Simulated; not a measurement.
# Magnetic state of FeB from several starts, part 2 of 2

A self-consistent run ends on one state, which hangs on the start. Several orders of FeB are therefore started and their energies compared.

Plane-wave spin-polarised DFT; first run at PBE; each input names its own settings.

So far, largest site moment (μB): step 2 (order 1, typed as ferro ++) 1.53; step 3 (order 2, typed as antiferro +−) 1.19; step 4 (order 3, typed as antiferro q=(0,1/2,1/2) +−+−) 1.14; step 5 (start 4: antiferro q=(0,0,1/2) +−+−) 1.13.

## 6. Start 5: antiferro q=(1/2,1/2,1/2) +−+−

Level of this step: PBE; plane-wave spin-polarised DFT, collinear, default PAW files, self-consistent single point.

A self-consistent run from these starting moments shows which magnetic state they lead to.

The cell is doubled to 8 atoms to hold this order.

This run holds the same structure in another cell (a 4.061 → 8.121 Å, b 4.061 → 2.905 Å, c 5.842 → 5.002 Å, α 90.0 → 73.1°, β 90.0 → 35.7°, γ 138.1 → 69.0°).

input.yaml reads:

```yaml
crystal:
  lattice:
    - [2.90490244, -7.58379058, 0.0]
    - [2.90490244, 0.0, 0.0]
    - [1.45245122, -3.79189529, 2.92077102]
  atoms:
    - { symbol: Fe, position: [0.97923014, 0.14576986, 0.75], spin: 2.8 }
    - { symbol: Fe, position: [0.47923014, 0.14576986, 0.75], spin: -2.8 }
    - { symbol: Fe, position: [0.52076986, 0.85423014, 0.25], spin: 2.8 }
    - { symbol: Fe, position: [0.02076986, 0.85423014, 0.25], spin: -2.8 }
    - { symbol: B, position: [0.69160974, 0.43339026, 0.75] }
    - { symbol: B, position: [0.19160974, 0.43339026, 0.75] }
    - { symbol: B, position: [0.80839026, 0.56660974, 0.25] }
    - { symbol: B, position: [0.30839026, 0.56660974, 0.25] }
magnetization:
  spin_polarized: true
kpoints:
  mp_grid: { grid: [6, 12, 12] }
hamiltonian:
  xc: pbe
scf:
  occupations: { method: fermi_dirac, width: 0.05 }
  lower_state_search: "off"
checkpoint:
  write: ground.run
  compress: false
  write_wavefunctions: false
  write_every: 100000
```

Launch:

```sh
> dft run input.yaml --threads 2 --pin off --max-ram 5120MiB --backend cpu --events-out ev --progress --plain --runs-dir out
```

Numbers of over 12 decimals in the logs are rounded to 6 here.

Log:

```text
[...]
Crystal: 8 atoms, lattice volume = 64.345 Å³
Basis set: ecut = 420 eV, 1261 PW (Γ)
Bands: 53, of which v1, the nominal top of the filled ones, is band 38 counted from 1 (37 counted from 0)
Symmetry: 4 space group operations
[...]
k-points: 242 of 864
[...]
Starting moments: Σ|m| = 11.2 μB on 4 of 8 sites
[...]
Per-site moments (μB) at R_I (Å): [(1.139580, 0.884977), (-1.139580, 0.884977), (1.139580, 0.884977), (-1.139580, 0.884977), (0.00327633, 0.732516), (-0.00327633, 0.732516), (0.00327633, 0.732516), (-0.00327633, 0.732516)]
Free energy (F): -18548.183084 eV
[...]
Internal energy: -18548.108381 eV  (E = F + TS)
E sigma→0 (E₀):  -18548.145732 eV
Entropy (-TS):   -0.074702 eV (-9.338 meV/atom)
Fermi energy:    18.208302 eV
[...]
[key lines of the parts left out:]
SCF converged after 20 iterations
Magnetization: 0.0000 μB (38.0000 up, 38.0000 down)
```

It took 69 s on 2 threads of Intel Xeon Platinum 8259CL at 2.50GHz (Skylake/Cascade Lake), shared host; peak memory 1.1 GiB; 2.3 min of CPU time.

The run ends antiferromagnetic, with moments up to 1.14 μB, 55.5 meV an atom above the first run in free energy.

## 7. Start 6: antiferro q=(0,1/2,0) +−−+

This order needs a doubled cell of 8 atoms.

This run holds the same structure in another cell (a 8.121 → 4.061 Å, b 2.905 → 8.121 Å, c 5.002 → 2.921 Å, α 73.1 → 90.0°, β 35.7 → 90.0°, γ 69.0 → 138.1°).

input.yaml, the sections that differ from step 6:

```yaml
crystal:
  lattice:
    - [1.45245122, -3.79189529, 0.0]
    - [2.90490244, 7.58379058, 0.0]
    - [0.0, 0.0, 2.92077102]
  atoms:
    - { symbol: Fe, position: [0.85423014, 0.07288493, 0.75], spin: 2.8 }
    - { symbol: Fe, position: [0.85423014, 0.57288493, 0.75], spin: -2.8 }
    - { symbol: Fe, position: [0.14576986, 0.42711507, 0.25], spin: -2.8 }
    - { symbol: Fe, position: [0.14576986, 0.92711507, 0.25], spin: 2.8 }
    - { symbol: B, position: [0.56660974, 0.21669513, 0.75] }
    - { symbol: B, position: [0.56660974, 0.71669513, 0.75] }
    - { symbol: B, position: [0.43339026, 0.28330487, 0.25] }
    - { symbol: B, position: [0.43339026, 0.78330487, 0.25] }
kpoints:
  mp_grid: { grid: [12, 6, 12] }
# magnetization, hamiltonian, scf, checkpoint: as in step 6
```

Log:

```text
[...]
Crystal: 8 atoms, lattice volume = 64.345 Å³
Basis set: ecut = 420 eV, 1253 PW (Γ)
Bands: 53, of which v1, the nominal top of the filled ones, is band 38 counted from 1 (37 counted from 0)
Symmetry: 4 space group operations
[...]
k-points: 266 of 864
[...]
Starting moments: Σ|m| = 11.2 μB on 4 of 8 sites
[...]
Per-site moments (μB) at R_I (Å): [(1.448601, 0.884977), (-1.448601, 0.884977), (-1.448601, 0.884977), (1.448601, 0.884977), (-0.012352, 0.732516), (0.012352, 0.732516), (0.012352, 0.732516), (-0.012352, 0.732516)]
Free energy (F): -18548.297885 eV
[...]
Internal energy: -18548.237449 eV  (E = F + TS)
E sigma→0 (E₀):  -18548.267667 eV
Entropy (-TS):   -0.060436 eV (-7.555 meV/atom)
Fermi energy:    18.229168 eV
[...]
[key lines of the parts left out:]
SCF converged after 17 iterations
Magnetization: 0.0000 μB (38.0000 up, 38.0000 down)
```

Run time: 64 s. Hardware: 2 threads; peak memory 1.2 GiB; 2.1 min of CPU time.

The run ends antiferromagnetic, with moments up to 1.45 μB, 41.1 meV an atom above the first run in free energy.

## 8. The states side by side

Lowest of the starts tried; no proof of the ground state. Ranking, by row:

| typed order | final state | order kept | energy over the lowest (meV an atom) | energy (meV a magnetic atom) | largest moment (μB) | net moment (μB a cell) | atoms |
| --- | --- | --- | --- | --- | --- | --- | --- |
| ferro ++ | ferromagnetic | yes | 0 | 0 | 1.532 | 3.041 | 4 |
| antiferro +- | antiferromagnetic | yes | 33.17 | 66.35 | 1.19 | 0 | 4 |
| antiferro q=(0,1/2,0) +--+ | antiferromagnetic | yes | 41.12 | 82.25 | 1.449 | 0 | 8 |
| antiferro q=(1/2,1/2,1/2) +-+- | antiferromagnetic | yes | 55.47 | 110.9 | 1.14 | 0 | 8 |
| antiferro q=(0,0,1/2) +-+- | antiferromagnetic | yes | 58.35 | 116.7 | 1.131 | 0 | 8 |
| antiferro q=(0,1/2,1/2) +-+- | antiferromagnetic | yes | 80.56 | 161.1 | 1.144 | 0 | 8 |

## 9. What came out

```json
{"lowest state found": "ferromagnetic (typed ferro ++)", "largest site moment in that state": "1.53 μB", "net moment a cell in that state": "3.04 μB", "next state": "antiferromagnetic, 66.3 meV a magnetic atom higher"}
```

**Reading.** Of the runs that finished, the ferromagnetic state from the start «ferro ++» lies lowest, with moments up to 1.53 μB, 66 meV a magnetic atom below the next, an antiferromagnetic state. The moment on Fe1 and its copies runs from 1.13 to 1.53 μB over the orders, so it hangs on the order, and a model of rigid spins is rough.

To bear in mind: Only free energies at a smearing of 0.05 eV are compared; with states at the Fermi level the differences shift at zero width. Only 6 distinct collinear end states were compared; further patterns, canted and longer-period orders are not in the ranking. The cell is a computed entry of a database, at its computed volume; whether it is the phase that this substance takes at low temperature was not checked, so the results belong to this structure alone. The program's own search for lower states was off in the run that this rests on.

[Logs and program files are shortened in this print: banners, set-up blocks, solver, clock and traceback lines can be left out without a mark of their own.]

[Logs are printed without paths, hosts, clocks, repeated set-up lines and the standing remarks that a program may print on its own settings, such as how far it seeks lower states.]

[Hosts, paths, dates, database ids (printed as entryN), source tags and the programs' standing remarks are cut or masked in the printed files.]

[Where a cell is said to come from a database of computed structures, the database is the Materials Project.]
